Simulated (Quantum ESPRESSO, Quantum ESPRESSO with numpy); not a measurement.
# C (Diamond) under uniaxial strain along [110], part 3 of 3

How do the gap, the valleys and the masses of C (Diamond) change under stress along [110]? The cell was relaxed beforehand at this level; its volume lies 1.1 % under that of the starting entry.

Quantum ESPRESSO 7.5; DFT PBEsol, scalar-relativistic, plane waves, GBRV ultrasoft pseudopotentials.

So far, gap (eV): step 4 (band edges, strain +0 %) 4.03; step 8 (strain 0.005) 3.94; step 10 (strain -0.01) 3.95; step 12 (strain 0.01) 3.85; step 14 (strain -0.015) 3.90.

### 16. Band edges, strain +1.5 %

Contents of bands.in:

```
 &control
  verbosity = 'high'
    calculation='bands',
    prefix='x',
    outdir='./tmp',
    pseudo_dir='./pseudo',
 /
 &system
  nbnd = 12
    ibrav=0,
    nat=2,
    ntyp=1,
    ecutwfc=45.0,
    ecutrho=270.0,
    occupations='smearing',
    smearing='gaussian',
    degauss=0.001,
 /
 &electrons
  diago_full_acc = .true.
  diago_thr_init = 1.0d-9
    conv_thr=1.0d-10,
    mixing_beta=0.7,
    electron_maxstep=100,
 /
 ATOMIC_SPECIES
 C      12.0110  C.upf
CELL_PARAMETERS angstrom
     0.013440259    1.790264836    1.773688571
     1.790264836    0.013440259    1.773688571
     1.803705095    1.803705095    0.000000000
ATOMIC_POSITIONS crystal
 C      0.500198785   0.500198785   0.499801215
 C      0.749801215   0.749801215   0.750198785
K_POINTS crystal
 318
  -0.001644217  0.365624437  0.363980220 1
  -0.001558654  0.377021617  0.375462963 1
   0.009752962  0.365710001  0.375462963 1
   0.009647435  0.376916090  0.363980220 1
   0.006475308  0.373743963  0.380219271 1
  -0.009642738  0.373622958  0.363980220 1
   0.006400689  0.381667864  0.372099746 1
  -0.009568119  0.365699057  0.372099746 1
      [... 310 more points cut here ...]
```

Command:

```sh
$ OMP_NUM_THREADS=1 mpirun -n 3 pw.x -nk 3 -in bands.in > bands.out
```

Log:

```text
[banner, memory and clock lines left out]
Program PWSCF v.7.5

     Atomic positions and unit cell read from directory:
     ./tmp/x.save/

     Message from routine setup:
     using ibrav=0 with symmetry is DISCOURAGED, use correct ibrav instead

     G-vector sticks info

     bravais-lattice index     =            0
     lattice parameter (alat)  =       4.7624  a.u.
     unit-cell volume          =      76.7210 (a.u.)^3
     number of atoms/cell      =            2
     number of atomic types    =            1
     number of electrons       =         8.00
[...]
35.0311  36.4511  46.4219  47.0777

          k = 0.5147 0.0099 0.0000 (   389 PWs)   bands (ev):

    -3.4001   4.9911   7.6352   7.6531  17.3919  20.1247  27.9886  28.2250
    34.8601  36.3735  46.0631  47.2557

          k = 0.5147-0.0062 0.0160 (   390 PWs)   bands (ev):

    -3.3959   4.9810   7.6323   7.6653  17.3916  20.1239  27.9686  28.2071
    34.8828  36.3802  45.9443  47.3162

     [... levels at further points cut ...]
          k = 0.0385 0.0014-0.0185 (   391 PWs)   bands (ev):

    -8.1564  13.0764  13.1358  13.2827  18.7329  18.8764  19.1709  26.6644
    32.2943  38.3366  39.6029  40.4248

     XML data file, pseudopotentials, collected wavefunctions
```

The job ended after 9.4 s (3 MPI ranks of Intel Xeon at 2.80GHz (Skylake/Cascade Lake), shared host; peak memory 0.21 GiB; 27 s of CPU time).

Principal masses from central differences at 0.008 and 0.03 1/Å; none where several bands meet, where no mass tensor could be fitted or where the gap at the point is too small for a parabola; 0.04 and 0.08 1/Å away from Γ, extrapolated to zero step, since the plane-wave count jumps with k; further search points (duplicates, points on the flank of a listed extremum, points without a mass tensor) are left out. Band extrema:

```
      band          point       k1      k2     k3  valleys in the zone  degeneracy  E - E_VBM (eV)  direct gap there (eV)  m1 (m_e)  m2 (m_e)  m3 (m_e)  DOS mass of one valley (m_e)  conductivity mass (m_e)  non-parabolicity (1/eV)
conduction  (0,0.37,0.36)  -0.0016  0.3656  0.364                    4           1           3.992                  9.702     0.286     0.287      1.63                         0.512                    0.395                        -
conduction  (0.37,0.37,0)   0.3737  0.3737      0                    2           1           3.745                  9.517     0.251     0.334      1.67                          0.52                    0.396                        -
   valence              Γ        0       0      0                    1           1               0                  5.275     0.264     0.306     0.527                         0.349                    0.335                        -
```

The gap is 3.745 eV, -289 meV against the first member of the series.

### 17. Cell, strain -2 %

Contents of relax.in:

```
 &control
    calculation='relax',
    prefix='x',
    outdir='./tmp',
    pseudo_dir='./pseudo',
    tprnfor=.true.,
    tstress=.true.,
    forc_conv_thr=1.5d-04,
    etot_conv_thr=1.0d-06,
    nstep=40,
 /
 &system
    ibrav=0,
    nat=2,
    ntyp=1,
    ecutwfc=45.0,
    ecutrho=270.0,
    occupations='smearing',
    smearing='gaussian',
    degauss=0.001,
 /
 &electrons
    conv_thr=1.0d-10,
    mixing_beta=0.7,
    electron_maxstep=100,
 /
 &ions
 /
ATOMIC_SPECIES
 C      12.0110  C.upf
CELL_PARAMETERS angstrom
    -0.017920244    1.759428612    1.781779084
     1.759428612   -0.017920244    1.781779084
     1.741508368    1.741508368    0.000000000
ATOMIC_POSITIONS crystal
 C      0.500000000   0.500000000   0.500000000
 C      0.750000000   0.750000000   0.750000000
K_POINTS automatic
 8 8 8 0 0 0
```

Command:

```sh
$ OMP_NUM_THREADS=1 mpirun -n 3 pw.x -nk 3 -in relax.in > relax.out
```

Log:

```text
[banner, memory and clock lines left out]
Program PWSCF v.7.5

     Message from routine setup:
     using ibrav=0 with symmetry is DISCOURAGED, use correct ibrav instead

     G-vector sticks info

     bravais-lattice index     =            0
     lattice parameter (alat)  =       4.7321  a.u.
     unit-cell volume          =      74.4353 (a.u.)^3
     number of atoms/cell      =            2
     number of atomic types    =            1
[...]
bfgs converged in   4 scf cycles and   3 bfgs steps
     (criteria: energy <  1.0E-06 Ry, force <  1.5E-04 Ry/Bohr)

     End of BFGS Geometry Optimization

     Final energy             =     -22.9462496249 Ry

     File ./tmp/x.bfgs deleted, as requested
Begin final coordinates

ATOMIC_POSITIONS (crystal)
C                0.4996404571        0.4996404571        0.5003595429
C                0.7503595429        0.7503595429        0.7496404571
End final coordinates

     XML data file, charge density, pseudopotentials, collected wavefunctions
[key lines of the parts left out:]
!    total energy              =     -22.94624962 Ry
the Fermi energy is    16.4146 ev
convergence has been achieved in   1 iterations
```

It took 7.7 s on 3 MPI ranks; peak memory 0.21 GiB.

With a free strain of +0.02 % and +0.27 %, built into this cell, the stress on the free axes is gone.

### 18. Band edges, strain -2 %

Contents of bands.in:

```
 &control
  verbosity = 'high'
    calculation='bands',
    prefix='x',
    outdir='./tmp',
    pseudo_dir='./pseudo',
 /
 &system
  nbnd = 12
    ibrav=0,
    nat=2,
    ntyp=1,
    ecutwfc=45.0,
    ecutrho=270.0,
    occupations='smearing',
    smearing='gaussian',
    degauss=0.001,
 /
 &electrons
  diago_full_acc = .true.
  diago_thr_init = 1.0d-9
    conv_thr=1.0d-10,
    mixing_beta=0.7,
    electron_maxstep=100,
 /
 ATOMIC_SPECIES
 C      12.0110  C.upf
CELL_PARAMETERS angstrom
    -0.017920244    1.759428612    1.781779084
     1.759428612   -0.017920244    1.781779084
     1.741508368    1.741508368    0.000000000
ATOMIC_POSITIONS crystal
 C      0.499640457   0.499640457   0.500359543
 C      0.750359543   0.750359543   0.749640457
K_POINTS crystal
 318
   0.002146078  0.368304306  0.370450384 1
   0.002031994  0.379505177  0.381537171 1
   0.013346948  0.368190223  0.381537171 1
   0.013489235  0.379647464  0.370450384 1
   0.009985620  0.376143848  0.386129468 1
  -0.005854803  0.376305187  0.370450384 1
   0.010086232  0.384245342  0.378289926 1
  -0.005955416  0.368203694  0.378289926 1
      [... 310 more points cut here ...]
```

Command:

```sh
$ OMP_NUM_THREADS=1 mpirun -n 3 pw.x -nk 3 -in bands.in > bands.out
```

Log:

```text
[banner, memory and clock lines left out]
Program PWSCF v.7.5

     Atomic positions and unit cell read from directory:
     ./tmp/x.save/

     Message from routine setup:
     using ibrav=0 with symmetry is DISCOURAGED, use correct ibrav instead

     G-vector sticks info

     bravais-lattice index     =            0
     lattice parameter (alat)  =       4.7321  a.u.
     unit-cell volume          =      74.4353 (a.u.)^3
     number of atoms/cell      =            2
     number of atomic types    =            1
     number of electrons       =         8.00
[...]
36.3642  37.6360  47.3131  48.1114

          k = 0.5243 0.0243-0.0000 (   383 PWs)   bands (ev):

    -3.0047   5.4580   7.8865   7.9406  17.8367  20.5763  28.9413  29.2151
    36.2509  37.5711  46.7308  48.4410

          k = 0.5243 0.0084 0.0159 (   383 PWs)   bands (ev):

    -3.0105   5.4726   7.8929   7.9205  17.8371  20.5779  28.9164  29.2901
    36.2264  37.5608  46.8549  48.2296

     [... levels at further points cut ...]
          k = 0.0374 0.0006-0.0184 (   360 PWs)   bands (ev):

    -8.0164  13.5557  13.7403  13.8647  19.2073  19.6761  19.7852  27.9134
    33.2414  39.4542  40.1486  41.4951

     XML data file, pseudopotentials, collected wavefunctions
```

Wall time 8.8 s (3 MPI ranks); peak memory 0.21 GiB.

Principal masses from central differences at 0.008 and 0.03 1/Å; none where several bands meet, where no mass tensor could be fitted or where the gap at the point is too small for a parabola; 0.04 and 0.08 1/Å away from Γ, extrapolated to zero step, since the plane-wave count jumps with k; further search points (duplicates, points on the flank of a listed extremum, points without a mass tensor) are left out. Band extrema:

```csv
band,point,k1,k2,k3,valleys in the zone,degeneracy,E - E_VBM (eV),direct gap there (eV),m1 (m_e),m2 (m_e),m3 (m_e),DOS mass of one valley (m_e),conductivity mass (m_e),non-parabolicity (1/eV)
conduction,"(0,0.37,0.37)",0.0021,0.3683,0.3705,4,1,3.852,9.884,0.284,0.287,1.62,0.509,0.394,-
conduction,"(0.38,0.38,0)",0.3774,0.3774,0,2,1,4.099,9.829,0.236,0.37,1.9,0.55,0.402,-
valence,Γ,0,0,0,1,1,0,5.159,0.204,0.301,2.13,0.508,0.345,-
```

The gap is 3.852 eV, -183 meV against the first member of the series.

### 19. Cell, strain +2 %

relax.in: that of step 17 with these lines changed.

```diff
@@ -31,5 +31,5 @@
 CELL_PARAMETERS angstrom
-    -0.017920244    1.759428612    1.781779084
-     1.759428612   -0.017920244    1.781779084
-     1.741508368    1.741508368    0.000000000
+     0.017934209    1.794656133    1.772569310
+     1.794656133    0.017934209    1.772569310
+     1.812590342    1.812590342    0.000000000
 ATOMIC_POSITIONS crystal
```

Command:

```sh
$ OMP_NUM_THREADS=1 mpirun -n 3 pw.x -nk 3 -in relax.in > relax.out
```

Log:

```text
[banner, memory and clock lines left out]
Program PWSCF v.7.5

     Message from routine setup:
     using ibrav=0 with symmetry is DISCOURAGED, use correct ibrav instead

     G-vector sticks info

     bravais-lattice index     =            0
     lattice parameter (alat)  =       4.7669  a.u.
     unit-cell volume          =      77.0458 (a.u.)^3
     number of atoms/cell      =            2
     number of atomic types    =            1
[...]
bfgs converged in   4 scf cycles and   3 bfgs steps
     (criteria: energy <  1.0E-06 Ry, force <  1.5E-04 Ry/Bohr)

     End of BFGS Geometry Optimization

     Final energy             =     -22.9464182161 Ry

     File ./tmp/x.bfgs deleted, as requested
Begin final coordinates

ATOMIC_POSITIONS (crystal)
C                0.5002519695        0.5002519695        0.4997480305
C                0.7497480305        0.7497480305        0.7502519695
End final coordinates

     XML data file, charge density, pseudopotentials, collected wavefunctions
[key lines of the parts left out:]
!    total energy              =     -22.94641822 Ry
the Fermi energy is    15.6845 ev
convergence has been achieved in   1 iterations
```

Elapsed: 8.3 s, on 3 MPI ranks; peak memory 0.21 GiB.

With a free strain of -0.02 % and -0.25 %, built into this cell, the stress on the free axes is gone.

### 20. Band edges, strain +2 %

Contents of bands.in:

```
 &control
  verbosity = 'high'
    calculation='bands',
    prefix='x',
    outdir='./tmp',
    pseudo_dir='./pseudo',
 /
 &system
  nbnd = 12
    ibrav=0,
    nat=2,
    ntyp=1,
    ecutwfc=45.0,
    ecutrho=270.0,
    occupations='smearing',
    smearing='gaussian',
    degauss=0.001,
 /
 &electrons
  diago_full_acc = .true.
  diago_thr_init = 1.0d-9
    conv_thr=1.0d-10,
    mixing_beta=0.7,
    electron_maxstep=100,
 /
 ATOMIC_SPECIES
 C      12.0110  C.upf
CELL_PARAMETERS angstrom
     0.017934209    1.794656133    1.772569310
     1.794656133    0.017934209    1.772569310
     1.812590342    1.812590342    0.000000000
ATOMIC_POSITIONS crystal
 C      0.500251969   0.500251969   0.499748030
 C      0.749748030   0.749748030   0.750251970
K_POINTS crystal
 318
  -0.002201077  0.365221418  0.363020341 1
  -0.002086904  0.376646553  0.374559649 1
   0.009224059  0.365335590  0.374559649 1
   0.009083450  0.376505944  0.363020341 1
   0.005958446  0.373380941  0.379339387 1
  -0.010199136  0.373219476  0.363020341 1
   0.005859021  0.381279574  0.371179864 1
  -0.010099710  0.365320843  0.371179864 1
      [... 310 more points cut here ...]
```

Command:

```sh
$ OMP_NUM_THREADS=1 mpirun -n 3 pw.x -nk 3 -in bands.in > bands.out
```

Log:

```text
[banner, memory and clock lines left out]
Program PWSCF v.7.5

     Atomic positions and unit cell read from directory:
     ./tmp/x.save/

     Message from routine setup:
     using ibrav=0 with symmetry is DISCOURAGED, use correct ibrav instead

     G-vector sticks info

     bravais-lattice index     =            0
     lattice parameter (alat)  =       4.7669  a.u.
     unit-cell volume          =      77.0458 (a.u.)^3
     number of atoms/cell      =            2
     number of atomic types    =            1
     number of electrons       =         8.00
[...]
34.8568  36.2931  46.2448  46.9145

          k = 0.5134 0.0078-0.0000 (   391 PWs)   bands (ev):

    -3.4542   4.9266   7.5960   7.6226  17.3315  20.0625  27.8063  28.1128
    34.6760  36.2139  45.9495  47.0870

          k = 0.5134-0.0082 0.0161 (   390 PWs)   bands (ev):

    -3.4486   4.9133   7.5954   7.6355  17.3311  20.0615  27.7727  28.0965
    34.7067  36.2226  45.7880  47.1473

     [... levels at further points cut ...]
          k = 0.0385 0.0014-0.0185 (   390 PWs)   bands (ev):

    -8.1762  12.9850  13.0558  13.2247  18.5971  18.7552  19.1606  26.5038
    32.1685  38.1624  39.5317  40.2483

     XML data file, pseudopotentials, collected wavefunctions
```

Wall time 8.8 s (3 MPI ranks); peak memory 0.21 GiB.

Principal masses from central differences at 0.008 and 0.03 1/Å; none where several bands meet, where no mass tensor could be fitted or where the gap at the point is too small for a parabola; 0.04 and 0.08 1/Å away from Γ, extrapolated to zero step, since the plane-wave count jumps with k; further search points (duplicates, points on the flank of a listed extremum, points without a mass tensor) are left out. Band extrema:

```csv
band,point,k1,k2,k3,valleys in the zone,degeneracy,E - E_VBM (eV),direct gap there (eV),m1 (m_e),m2 (m_e),m3 (m_e),DOS mass of one valley (m_e),conductivity mass (m_e),non-parabolicity (1/eV)
conduction,"(0,0.37,0.36)",-0.0022,0.3652,0.363,4,1,3.982,9.672,0.285,0.287,1.63,0.511,0.395,-
conduction,"(0.38,0.38,0)",0.3782,0.3782,0,2,1,3.643,9.435,0.242,0.357,1.74,0.531,0.399,-
valence,Γ,0,0,0,1,1,0,5.182,0.292,0.366,0.52,0.381,0.371,-
```

The gap is 3.643 eV, -392 meV against the first member of the series.

### 21. The series

This step: DFT PBEsol, scalar-relativistic, plane waves, GBRV ultrasoft pseudopotentials (Quantum ESPRESSO with numpy post-processing).

Strain along 110 imposed, the two axes across it free; first free axis [1-10], second 001. Series, by row:

| imposed strain | strain of the first free axis | strain of the second free axis | pressure (GPa) | volume (Å³/atom) | gap (eV) | VBM | CBM | electron conductivity mass (m_e) | hole conductivity mass (m_e) | next valence level below the top (eV) | next conduction valley above the bottom (eV) |
| --- | --- | --- | --- | --- | --- | --- | --- | --- | --- | --- | --- |
| -0.02 | 1.70e-4 | 0.00266 | 8.24 | 5.515 | 3.852 | Γ | (0,0.37,0.37) | 0.394 | 0.345 | 0.1088 | 0.2472 |
| -0.015 | 1.40e-4 | 0.00199 | 6.09 | 5.539 | 3.901 | Γ | (0,0.37,0.37) | 0.394 | 0.333 | 0.0757 | 0.1965 |
| -0.01 | 1.10e-4 | 0.00133 | 4 | 5.564 | 3.948 | Γ | (0,0.37,0.37) | 0.394 | 0.346 | 0.0468 | 0.1376 |
| -0.005 | 7.00e-5 | 6.70e-4 | 1.98 | 5.588 | 3.993 | Γ | (0,0.37,0.37) | 0.394 | - | 0.0216 | 0.0719 |
| 0 | 2.00e-5 | 3.00e-5 | 0.01 | 5.612 | 4.035 | Γ | (0,0.37,0.37) | 0.394 | 0.452 | - | - |
| 0.005 | -2.00e-5 | -6.20e-4 | -1.9 | 5.636 | 3.942 | Γ | (0.37,0.37,0) | 0.394 | - | 0.0375 | 0.077 |
| 0.01 | -7.00e-5 | -0.00126 | -3.75 | 5.66 | 3.845 | Γ | (0.37,0.37,0) | 0.396 | 0.337 | 0.075 | 0.1594 |
| 0.015 | -1.30e-4 | -0.00189 | -5.54 | 5.684 | 3.745 | Γ | (0.37,0.37,0) | 0.396 | 0.335 | 0.1123 | 0.2468 |
| 0.02 | -1.80e-4 | -0.00252 | -7.27 | 5.709 | 3.643 | Γ | (0.38,0.38,0) | 0.399 | 0.371 | - | 0.339 |

### 22. Outcome

| Item | Value |
| --- | --- |
| strain -2 % | gap 3.852 eV, electron conductivity mass 0.394 mₑ |
| strain -1.5 % | gap 3.901 eV, electron conductivity mass 0.394 mₑ |
| strain -1 % | gap 3.948 eV, electron conductivity mass 0.394 mₑ |
| strain -0.5 % | gap 3.993 eV, electron conductivity mass 0.394 mₑ |
| strain +0 % | gap 4.035 eV, electron conductivity mass 0.394 mₑ |
| strain +0.5 % | gap 3.942 eV, electron conductivity mass 0.394 mₑ |
| strain +1 % | gap 3.845 eV, electron conductivity mass 0.396 mₑ |
| strain +1.5 % | gap 3.745 eV, electron conductivity mass 0.396 mₑ |
| strain +2 % | gap 3.643 eV, electron conductivity mass 0.399 mₑ |

In words: Under compression the gap changes by -91 meV for each per cent of compression (line through 5 points, worst residual 2 meV). Under tension the gap changes by -196 meV for each per cent of tension (line through 5 points, worst residual 4 meV). At small strain [1-10] responds with -0.01 times the imposed strain, and [001] with -0.13 times. The strain splits the valence top: the next level lies 47 meV below it at -1 % and 75 meV below it at +1 %. Without spin–orbit coupling, spacings that are not well above its splitting, and the hole masses, are not those of the real crystal. The structure type is kept, and no dislocations or phase changes relieve the strain. The electron mass in the table averages three directions; which valleys are lowest decides the masses in and across the plane. Masses in the series are curvatures where the edge is a single band and thermal averages where it is degenerate or crowded, so they are not all alike in kind. Semilocal functionals usually give gaps that are too small, and light masses that are too light along with them.

[Launcher and loader lines and one remark on files are left out of these logs.]

[Logs are printed without paths, hosts, clocks, repeated set-up lines and the standing remarks that a program may print on its own settings, such as how far it seeks lower states.]

[Hosts, paths, dates, database ids (printed as entryN), source tags and the programs' standing remarks are cut or masked in the printed files.]
